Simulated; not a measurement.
PPbS3 (P2_1/c), computed twice by G0W0.

```xyz
20
Lattice="6.7201 0.0000 0.0000 0.0000 7.5417 0.0000 -6.4445 0.0000 9.4058" Properties=species:S:1:pos:R:3 pbc="T T T"
P    -3.5218    2.9523    8.7901
P    -0.2996    0.8186    4.0872
P     3.7974    4.5894    0.6157
P     0.5752    6.7231    5.3185
Pb   -2.9214    6.6307    7.0439
Pb   -0.0253    2.8599    7.0647
Pb    3.1970    0.9109    2.3618
Pb    0.3009    4.6818    2.3411
S     2.2401    6.1071    4.3495
S     2.3762    6.0328    0.5582
S    -0.8460    5.2797    5.2611
S     1.2578    2.3362    0.3534
S    -3.8673    3.7397    6.9668
S    -0.6451    0.0312    2.2639
S    -2.1006    1.5089    8.8475
S    -1.9645    1.4346    5.0562
S     4.1429    3.8020    2.4390
S     1.1217    2.2620    4.1447
S     0.9207    7.5105    7.1419
S    -0.9822    5.2054    9.0524
```

The cell and positions are those that the Materials Project relaxed with its own functionals (PBE, PBE+U or r2SCAN), kept fixed. Spin-orbit coupling is left out unless a run names it. PAW set soft_2, made with PBE.

The first (start LDA, 2×2×2 mesh, 429 empty bands, screening to 54 eV; 1 × NVIDIA GB200 (shared by 2 runs) with 24 threads of Arm Neoverse V2, shared host) gave, on its mesh: starting gap 2.25 eV, G0W0 gap 3.04 eV, RPA ε∞ (mean) 7.93, 6.7 s.

The second gave: starting gap 2.25 eV, G0W0 gap 3.03 eV, RPA ε∞ (mean) 7.93, 7.3 s.

**Question.** What was changed in the input? Choose among start, files, mesh, bands and cutoff, frequency model or another key.

Changed: frequency model from contour deformation to plasmon pole. The starting gap stayed, which rules out the functional and points to the GW step. Other changes could give like numbers; this is the one that was made.

Limits: not at the basis limit; no spin-orbit coupling; coarse k mesh.

[Paths, hosts, dates, memory and timing lines, banners, echoed tables and standing remarks are left out of the program output.]

[Logs are printed without paths, hosts, clocks, repeated set-up lines and the standing remarks that a program may print on its own settings, such as how far it seeks lower states.]

[Runs of the session that timed out or met a known fault of the program may be left out.]

[Cells called generated may have been cut or substituted from an entry of the Crystallography Open Database or the Materials Project.]

[Hosts, paths, dates, database ids (printed as entryN), source tags and the programs' standing remarks are cut or masked in the printed files.]
